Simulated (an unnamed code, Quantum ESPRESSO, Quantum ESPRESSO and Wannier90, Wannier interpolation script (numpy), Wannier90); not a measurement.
## Berry curvature and Hall response of FeNi

Wanted: a Wannier model of FeNi with spin–orbit coupling, checked against the run, and its Hall response.

Program: Quantum ESPRESSO and Wannier90. Level of theory: PBEsol, plane waves, spinors with spin–orbit coupling; Wannier interpolation. Results are calculated unless marked as measured.

## (1) The starting structure

Symmetry: P4/mmm, No. 123, tetragonal system. The conventional cell has a = 2.533 Å, b = 2.533 Å, c = 3.582 Å, α = 90.00°, β = 90.00°, γ = 90.00°. Nearest to Fe lie 8 Ni at 2.53 Å and 4 Fe at 2.53 Å. Nearest to Ni lie 8 Fe at 2.53 Å and 4 Ni at 2.53 Å. Farther neighbours are not listed.

The cell is taken from the Crystallography Open Database. 

## (2) Self-consistent run

Anomalous and spin Hall currents need spin–orbit coupling here, so the states are spinors from the start. The run fixes the density and the energy scale for the windows of the Wannier step. With the coupling on, the direction of the moments lowers the symmetry and decides which components may be finite.

Starting order: parallel moments, majority spin along (0.00, 0.00, 1.00).

scf.in

```
&control
  calculation = 'scf', prefix = 'w', outdir = './tmp', pseudo_dir = './pseudo'
/
&system
  ibrav = 0, nat = 2, ntyp = 2
  ecutwfc = 83
  occupations = 'smearing', smearing = 'fd', degauss = 0.003675
  nbnd = 55
  noncolin = .true., lspinorb = .true.
  starting_magnetization(1) = 0.262, angle1(1) = 0.0000, angle2(1) = 0.0000
  starting_magnetization(2) = 0.067, angle1(2) = 0.0000, angle2(2) = 0.0000
/
&electrons
  conv_thr = 1e-09, mixing_beta = 0.4, mixing_mode = 'plain', electron_maxstep = 100
/
CELL_PARAMETERS angstrom
 2.53300000 0.00000000 0.00000000
 0.00000000 2.53300000 0.00000000
 0.00000000 0.00000000 3.58200000
ATOMIC_SPECIES
 Fe 1.0 Fe.upf
 Ni 1.0 Ni.upf
ATOMIC_POSITIONS crystal
 Fe 0.00000000 0.00000000 0.00000000
 Ni 0.50000000 0.50000000 0.50000000
K_POINTS automatic
 8 8 6 0 0 0
```

On the command line:

```bash
> OMP_NUM_THREADS=1 mpirun -n 4 pw.x -nk 4 -in scf.in > scf.out
```

Output:

```text
[excerpt: banner, timings and solver notes left out]
Program PWSCF v.7.5 starts
     bravais-lattice index     =            0
     lattice parameter (alat)  =       4.7867  a.u.
     unit-cell volume          =     155.0931 (a.u.)^3
     number of atoms/cell      =            2
     number of atomic types    =            2
     number of electrons       =        34.00
     number of Kohn-Sham states=           55
     kinetic-energy cutoff     =      83.0000  Ry
     charge density cutoff     =     332.0000  Ry
     scf convergence threshold =      1.0E-09
     mixing beta               =       0.4000
     number of iterations used =            8  plain     mixing
     Exchange-correlation= PBESOL
                           (   1   4  10   8   0   0   0)
     Noncollinear calculation with spin-orbit
     celldm(1)=   4.786676  celldm(2)=   0.000000  celldm(3)=   0.000000
     celldm(4)=   0.000000  celldm(5)=   0.000000  celldm(6)=   0.000000
     crystal axes: (cart. coord. in units of alat)
               a(1) = (   1.000000   0.000000   0.000000 )
               a(2) = (   0.000000   1.000000   0.000000 )
               a(3) = (   0.000000   0.000000   1.414133 )
     reciprocal axes: (cart. coord. in units 2 pi/alat)
               b(1) = (  1.000000  0.000000  0.000000 )
               b(2) = (  0.000000  1.000000  0.000000 )
               b(3) = (  0.000000  0.000000  0.707147 )
     PseudoPot. # 1 for Fe read from file:
     ./pseudo/Fe.upf
     Pseudo is Norm-conserving + core correction, Zval = 16.0
     Generated using ONCVPSP code by D. R. Hamann
     PseudoPot. # 2 for Ni read from file:
     ./pseudo/Ni.upf
     Pseudo is Norm-conserving + core correction, Zval = 18.0
     Generated using ONCVPSP code by D. R. Hamann
     atomic species   valence    mass     pseudopotential
     Fe               16.00     1.00000     Fe( 1.00)
     Ni               18.00     1.00000     Ni( 1.00)
     16 Sym. Ops., with inversion, found
   Cartesian axes
     site n.     atom                  positions (alat units)
         1        Fe     tau(   1) = (   0.0000000   0.0000000   0.0000000  )
         2        Ni     tau(   2) = (   0.5000000   0.5000000   0.7070667  )
     number of k points=    60  Fermi-Dirac smearing, width (Ry)=  0.0037
                       cart. coord. in units 2pi/alat
        k(    1) = (   0.0000000   0.0000000   0.0000000), wk =   0.0026042
        k(    2) = (   0.0000000   0.0000000   0.1178578), wk =   0.0052083
[... cut ...]
    16.6088  16.6350  16.8363  16.8382  17.1434  17.5736  18.1981  18.2043
    18.2293  18.3195  19.5572  20.3746  21.1090  21.1170  21.6689  21.6740
    26.7083  27.1254  27.7495  27.9665  30.4140  30.4471  30.4561  30.5718
    30.8414  30.8623  31.5537  32.2503  38.7385  38.7421  39.2343
          k =-0.5000-0.5000 0.2357 (  1992 PWs)   bands (ev):
   -85.4975 -84.6804 -70.2649 -67.3172 -47.3324 -47.0604 -45.3640 -44.9849
   -44.6933 -44.4984 -37.2431 -36.8452 -36.0840 -33.9040 -33.3667 -33.0737
    13.1324  13.8320  13.8922  13.8931  14.4404  14.9634  15.1074  15.1519
    15.5396  15.5696  16.3872  16.4775  17.0206  17.0210  17.1458  17.5774
    17.6587  18.2295  19.2963  20.3751  23.0485  23.0566  23.7195  23.7210
    27.0121  27.2698  27.8095  27.8474  27.8813  27.9091  28.4334  28.4350
    28.8815  29.3127  30.0734  30.9647  42.3532  42.3565  42.6985
          k =-0.5000-0.5000-0.3536 (  1984 PWs)   bands (ev):
   -85.4974 -84.6803 -70.2649 -67.3172 -47.3322 -47.0602 -45.3636 -44.9847
   -44.6933 -44.4981 -37.2433 -36.8459 -36.0842 -33.9042 -33.3676 -33.0739
    13.3677  14.1885  14.3195  14.3501  14.6388  14.8207  14.8903  15.4126
    15.4641  15.4772  16.0505  16.2618  16.4203  16.4247  17.1383  17.1411
    17.5767  18.2313  19.1396  20.3757  25.2777  25.3266  25.3937  25.4321
    25.8593  25.9592  26.0418  26.1390  27.3969  27.5528  27.8131  27.8320
    27.8963  28.7686  29.4128  30.4676  46.3785  46.3835  46.5873
     the Fermi energy is    17.8163 ev
!    total energy              =    -585.66344866 Ry
     estimated scf accuracy    <          4.7E-10 Ry
     smearing contrib. (-TS)   =      -0.00078738 Ry
     internal energy E=F+TS    =    -585.66266128 Ry
     The total energy is F=E-TS. E is the sum of the following terms:
     one-electron contribution =    -273.53612456 Ry
     hartree contribution      =     157.67046175 Ry
     xc contribution           =     -77.64746697 Ry
     ewald contribution        =    -392.14953150 Ry
     total magnetization       =    -0.00     0.00     3.38 Bohr mag/cell
     absolute magnetization    =     3.65 Bohr mag/cell
     convergence has been achieved in  12 iterations
     XML data file, charge density, pseudopotentials, collected wavefunctions
     Called by init_run:
     Called by electrons:
     Called by c_bands:
     Called by *egterg:
     Called by h_psi:
                                        0.00s GPU  (     571 calls)
     General routines
     Parallel routines
=------------------------------------------------------------------------------=
   JOB DONE.
=------------------------------------------------------------------------------=
=------------------------------------------------------------------------------=
   JOB DONE.
=------------------------------------------------------------------------------=
```

Run time: 1.9 min. Hardware: 4 MPI ranks of Arm Neoverse N1, shared host.

Read from the output:

* Fermi energy: 17.82 eV
* magnetization: 0, 0, 3.38 μB
* absolute magnetization: 3.65 μB

Spin moment in the sphere by atom:

| atom | x (μB) | y (μB) | z (μB) | size |
| --- | --- | --- | --- | --- |
| Fe1 | 0.00 | 0.00 | 2.75 | 2.75 |
| Ni2 | 0.00 | 0.00 | 0.71 | 0.71 |

The run ends ferromagnetic, in the typed pattern.

## (3) Reference path

A path that lies mostly off the mesh serves as the test of the interpolation.

bands.in

```
&control
  calculation = 'bands', prefix = 'w', outdir = './tmp', pseudo_dir = './pseudo', verbosity = 'low'
/
&system
  ibrav = 0, nat = 2, ntyp = 2
  ecutwfc = 83
  occupations = 'smearing', smearing = 'fd', degauss = 0.003675
  nbnd = 55
  noncolin = .true., lspinorb = .true.
  starting_magnetization(1) = 0.262, angle1(1) = 0.0000, angle2(1) = 0.0000
  starting_magnetization(2) = 0.067, angle1(2) = 0.0000, angle2(2) = 0.0000
/
&electrons
  conv_thr = 1e-09, mixing_beta = 0.4, mixing_mode = 'plain', electron_maxstep = 100, diago_full_acc = .true.
/
CELL_PARAMETERS angstrom
 2.53300000 0.00000000 0.00000000
 0.00000000 2.53300000 0.00000000
 0.00000000 0.00000000 3.58200000
ATOMIC_SPECIES
 Fe 1.0 Fe.upf
 Ni 1.0 Ni.upf
ATOMIC_POSITIONS crystal
 Fe 0.00000000 0.00000000 0.00000000
 Ni 0.50000000 0.50000000 0.50000000
K_POINTS crystal_b
6
 0.00000000 0.00000000 0.00000000 10
 0.00000000 0.50000000 0.00000000 10
 0.50000000 0.50000000 0.00000000 10
 0.00000000 0.00000000 0.00000000 10
 0.00000000 0.00000000 0.50000000 10
 0.00000000 0.50000000 0.50000000 10
```

On the command line:

```bash
> OMP_NUM_THREADS=1 mpirun -n 4 pw.x -nk 4 -in bands.in > bands.out
```

Output:

```text
[excerpt: banner, timings and solver notes left out]
[banner, memory and clock lines left out]
     bravais-lattice index     =            0
     lattice parameter (alat)  =       4.7867  a.u.
     unit-cell volume          =     155.0931 (a.u.)^3
     number of atoms/cell      =            2
     number of atomic types    =            2
     number of electrons       =        34.00
     number of Kohn-Sham states=           55
     kinetic-energy cutoff     =      83.0000  Ry
     charge density cutoff     =     332.0000  Ry
     Exchange-correlation= PBESOL
[...]
-85.5063 -84.6894 -70.2878 -67.3421 -47.3038 -47.0474 -45.3205 -44.9696
   -44.6920 -44.4495 -37.1701 -36.8581 -35.9805 -33.8307 -33.3844 -32.9521
    12.6221  13.0128  13.7337  13.8385  14.9796  15.0867  15.2190  15.3097
    16.2900  16.4361  16.6654  16.9994  17.0975  17.1609  17.1816  17.4080
    17.4354  17.4451  17.4815  17.6041  18.4440  19.3684  19.5903  19.7717
    23.2464  23.7586  24.4820  24.9583  38.4726  38.5891  38.6214  38.7450
    40.8858  40.8894  41.1250  41.3799  41.9752  42.1271  42.4644
     XML data file, pseudopotentials, collected wavefunctions
                                        0.00s GPU  (     490 calls)
                                        0.00s GPU  (     490 calls)
```

The job ended after 50 s (4 MPI ranks).

## (4) States on the Wannier mesh

This interface needs every point of a uniform mesh, without symmetry, and many empty states for the outer window.

nscf.in

```
&control
  calculation = 'nscf', prefix = 'w', outdir = './tmp', pseudo_dir = './pseudo', verbosity = 'low'
/
&system
  ibrav = 0, nat = 2, ntyp = 2
  ecutwfc = 83
  occupations = 'smearing', smearing = 'fd', degauss = 0.003675
  nbnd = 90
  noncolin = .true., lspinorb = .true.
  starting_magnetization(1) = 0.262, angle1(1) = 0.0000, angle2(1) = 0.0000
  starting_magnetization(2) = 0.067, angle1(2) = 0.0000, angle2(2) = 0.0000
  nosym = .true., noinv = .true.
/
&electrons
  conv_thr = 1e-09, mixing_beta = 0.4, mixing_mode = 'plain', electron_maxstep = 100, diago_full_acc = .true.
/
CELL_PARAMETERS angstrom
 2.53300000 0.00000000 0.00000000
 0.00000000 2.53300000 0.00000000
 0.00000000 0.00000000 3.58200000
ATOMIC_SPECIES
 Fe 1.0 Fe.upf
 Ni 1.0 Ni.upf
ATOMIC_POSITIONS crystal
 Fe 0.00000000 0.00000000 0.00000000
 Ni 0.50000000 0.50000000 0.50000000
K_POINTS crystal
100
 0.0000000000 0.0000000000 0.0000000000 0.01000000
 0.0000000000 0.0000000000 0.2500000000 0.01000000
 0.0000000000 0.0000000000 0.5000000000 0.01000000
 ... (the rest of the uniform mesh)
```

On the command line:

```bash
> OMP_NUM_THREADS=1 mpirun -n 4 pw.x -nk 4 -in nscf.in > nscf.out
```

Output:

```text
[excerpt: banner, timings and solver notes left out]
[banner, memory and clock lines left out]
     bravais-lattice index     =            0
     lattice parameter (alat)  =       4.7867  a.u.
     unit-cell volume          =     155.0931 (a.u.)^3
     number of atoms/cell      =            2
     number of atomic types    =            2
     number of electrons       =        34.00
     number of Kohn-Sham states=           90
     kinetic-energy cutoff     =      83.0000  Ry
     charge density cutoff     =     332.0000  Ry
[...]
new r_m :   0.4125 (alat units)  1.9744 (a.u.) for type    2
     The potential is recalculated from file :
     ./tmp/w.save/charge-density
     Starting wfcs are   40 randomized atomic wfcs +   50 random wfcs
     Band Structure Calculation
     End of band structure calculation
     Number of k-points >= 100: set verbosity='high' to print the bands.
     the Fermi energy is    17.9003 ev
     (compare with:    17.8163 eV, computed in scf)
     XML data file, pseudopotentials, collected wavefunctions
                                        0.00s GPU  (     915 calls)
                                        0.00s GPU  (     915 calls)
```

The job ended after 3.4 min (4 MPI ranks).

## (5) The interface to Wannier90

Overlaps between neighbouring points give spreads and the position operator; the spin matrices serve the spin current.

pw2wan.in

```
&inputpp
  outdir = './tmp', prefix = 'w', seedname = 'w'
  write_mmn = .true., write_amn = .true., write_spn = .true., spn_formatted = .true.
/
```

On the command line:

```bash
> OMP_NUM_THREADS=1 mpirun -n 4 pw2wannier90.x -in pw2wan.in > pw2wannier90.out
```

Output:

```text
[excerpt: banner, timings and solver notes left out]
[banner, memory and clock lines left out]
     Reading nscf_save data
     ./tmp/w.save/
     IMPORTANT: XC functional enforced from input :
     Exchange-correlation= PBESOL
                           (   1   4  10   8   0   0   0)
     Any further DFT definition will be discarded
     Please, verify this is what you really want
     Reading collected, re-writing distributed wavefunctions
      Spin CASE ( non-collinear )
  Wannier mode is: standalone
  -----------------
  *** Reading nnkp
  -----------------
[...]
0.000000    0.000000    0.000000  1  1  1    1.000000
[... cut ...]
  *** Compute  A projections
  Number of local k points =      100
  AMN calculated
  ---------------
  *** Compute  M
  ---------------
  Number of local k points =      100
  MMN calculated
  ------------------
  *** Compute  Spin
  ------------------
  Number of local k points =      100
  SPIN calculated
  *** Orbital terms are not computed
  *** SHC terms are not computed
  ----------------
  *** Write bands
  ----------------
  *** Plot info is not printed
  *** Parity info is not printed
  ------------
  *** Stop pp
  ------------
     Internal routines:
     Internal routines:
```

Elapsed: 48 s, on 4 MPI ranks; 3.2 min of CPU time.

## (6) Wannier90

Wannier90 first disentangles the subspace, then fixes the gauge.

w.win

```
num_wann = 36
num_bands = 74
exclude_bands = 1-16
dis_win_max = 69.71
dis_froz_max = 20.82
dis_num_iter = 200
dis_conv_tol = 1e-7
dis_mix_ratio = 0.8
num_iter = 200
conv_tol = 1e-6
conv_window = 4
num_print_cycles = 50
guiding_centres = true
spinors = true
spn_formatted = true
write_u_matrices = true
begin projections
f=0.000000,0.000000,0.000000:s;p;d
f=0.500000,0.500000,0.500000:s;p;d
end projections
begin unit_cell_cart
ang
 2.53300000 0.00000000 0.00000000
 0.00000000 2.53300000 0.00000000
 0.00000000 0.00000000 3.58200000
end unit_cell_cart
begin atoms_frac
Fe 0.00000000 0.00000000 0.00000000
Ni 0.50000000 0.50000000 0.50000000
end atoms_frac
mp_grid = 5 5 4
begin kpoints
 0.0000000000 0.0000000000 0.0000000000
 0.0000000000 0.0000000000 0.2500000000
 0.0000000000 0.0000000000 0.5000000000
 ... (the rest of the uniform mesh)
end kpoints
```

On the command line:

```bash
> OMP_NUM_THREADS=1 mpirun -n 4 wannier90.x w > wannier90.out
```

Output:

```text
[excerpt: banners, tables of k-points and intermediate centres left out]
                                    SYSTEM
                                    ------
                              Lattice Vectors (Ang)
                    a_1     2.533000   0.000000   0.000000
                    a_2     0.000000   2.533000   0.000000
                    a_3     0.000000   0.000000   3.582000
                   Unit Cell Volume:      22.98243  (Ang^3)
                        Reciprocal-Space Vectors (Ang^-1)
                    b_1     2.480531   0.000000   0.000000
                    b_2     0.000000   2.480531   0.000000
                    b_3     0.000000   0.000000   1.754100
 *----------------------------------------------------------------------------*
 |   Site       Fractional Coordinate          Cartesian Coordinate (Ang)     |
 +----------------------------------------------------------------------------+
 | fe   1   0.00000   0.00000   0.00000   |    0.00000   0.00000   0.00000    |
 | ni   1   0.50000   0.50000   0.50000   |    1.26650   1.26650   1.79100    |
 *----------------------------------------------------------------------------*
                                ------------
                                K-POINT GRID
                                ------------
             Grid size =  5 x  5 x  4      Total points =  100
 *---------------------------------- MAIN ------------------------------------*
 |  Number of Wannier Functions               :                36             |
 |  Number of Objective Wannier Functions     :                36             |
 |  Number of input Bloch states              :                74             |
[... cut ...]
  WF centre and spread    4  ( -0.006262,  0.005437, -0.603474 )     0.77938808
  WF centre and spread    5  ( -0.406049,  0.383621,  0.006356 )     0.77705706
  WF centre and spread    6  (  0.421888,  0.404758,  0.003111 )     0.78563576
  WF centre and spread    7  (  0.380829, -0.407691,  0.006155 )     0.77663970
  WF centre and spread    8  ( -0.410333, -0.418367,  0.003558 )     0.78622549
  WF centre and spread    9  ( -0.005731, -0.005656,  0.564881 )     0.77302160
  WF centre and spread   10  (  0.004462, -0.004734,  0.598817 )     0.77708040
  WF centre and spread   11  (  0.000219,  0.000099, -0.006484 )     0.46212505
  WF centre and spread   12  (  0.000986,  0.000050, -0.004071 )     0.51864361
  WF centre and spread   13  (  0.000094,  0.000016, -0.006470 )     0.46211991
  WF centre and spread   14  ( -0.000054, -0.000355, -0.004121 )     0.51864695
  WF centre and spread   15  (  0.012541,  0.014044, -0.000285 )     0.46085639
  WF centre and spread   16  ( -0.009413,  0.005599, -0.000124 )     0.50426231
  WF centre and spread   17  ( -0.389962, -0.388636, -0.003635 )     0.77173421
  WF centre and spread   18  (  0.410693, -0.413029, -0.004600 )     0.78431342
  WF centre and spread   19  (  1.663590,  1.663975,  1.773425 )     0.74917549
  WF centre and spread   20  (  0.856824,  1.660624,  1.777067 )     0.74695330
  WF centre and spread   21  (  1.272735,  1.272699,  2.346965 )     0.74497291
  WF centre and spread   22  (  1.263951,  1.269960,  2.353829 )     0.73315520
  WF centre and spread   23  (  0.850400,  1.617569,  1.784758 )     0.73197533
  WF centre and spread   24  (  1.693139,  1.612819,  1.783440 )     0.72707772
  WF centre and spread   25  (  1.617701,  0.850412,  1.784744 )     0.73201446
  WF centre and spread   26  (  0.924734,  0.839835,  1.783515 )     0.72574662
  WF centre and spread   27  (  1.258529,  1.258511,  1.246968 )     0.73623468
  WF centre and spread   28  (  1.272330,  1.261546,  1.239979 )     0.72530268
  WF centre and spread   29  (  1.267169,  1.266632,  1.798067 )     0.41076224
  WF centre and spread   30  (  1.265200,  1.266624,  1.798503 )     0.41966805
  WF centre and spread   31  (  1.266632,  1.267192,  1.798071 )     0.41074685
  WF centre and spread   32  (  1.266376,  1.267097,  1.798490 )     0.41968923
  WF centre and spread   33  (  1.298285,  1.298041,  1.791024 )     0.41898145
  WF centre and spread   34  (  1.231072,  1.312431,  1.791472 )     0.43949891
  WF centre and spread   35  (  0.901799,  0.901822,  1.795270 )     0.71689705
  WF centre and spread   36  (  1.626682,  0.905171,  1.792969 )     0.70978627
  Sum of centres and spreads ( 22.797077, 22.791973, 32.238233 )    23.58574169
         Spreads (Ang^2)       Omega I      =    18.628734301
        ================       Omega D      =     0.005218041
                               Omega OD     =     4.951789349
    Final Spread (Ang^2)       Omega Total  =    23.585741690
 Writing checkpoint file w.chk... done
 *---------------------------------------------------------------------------*
 |                               PLOTTING                                    |
 *---------------------------------------------------------------------------*
 *===========================================================================*
 *===========================================================================*
 All done: wannier90 exiting
```

Read from the output:

```
gauge-invariant spread : 18.63 Å²
diagonal spread        : 0.005218 Å²
off-diagonal spread    : 4.952 Å²
total spread           : 23.59 Å²
```

[end of part 1 of 3]

[Logs and program files are shortened in this print: banners, set-up blocks, solver, clock and traceback lines can be left out without a mark of their own.]

[Logs are printed without paths, hosts, clocks, repeated set-up lines and the standing remarks that a program may print on its own settings, such as how far it seeks lower states.]

[Hosts, paths, dates, database ids (printed as entryN), source tags and the programs' standing remarks are cut or masked in the printed files.]

[Where a cell is said to come from a database of computed structures, the database is the Materials Project.]

[Lattice constants of own cells that a recipe calls measured were typed without a cited source.]
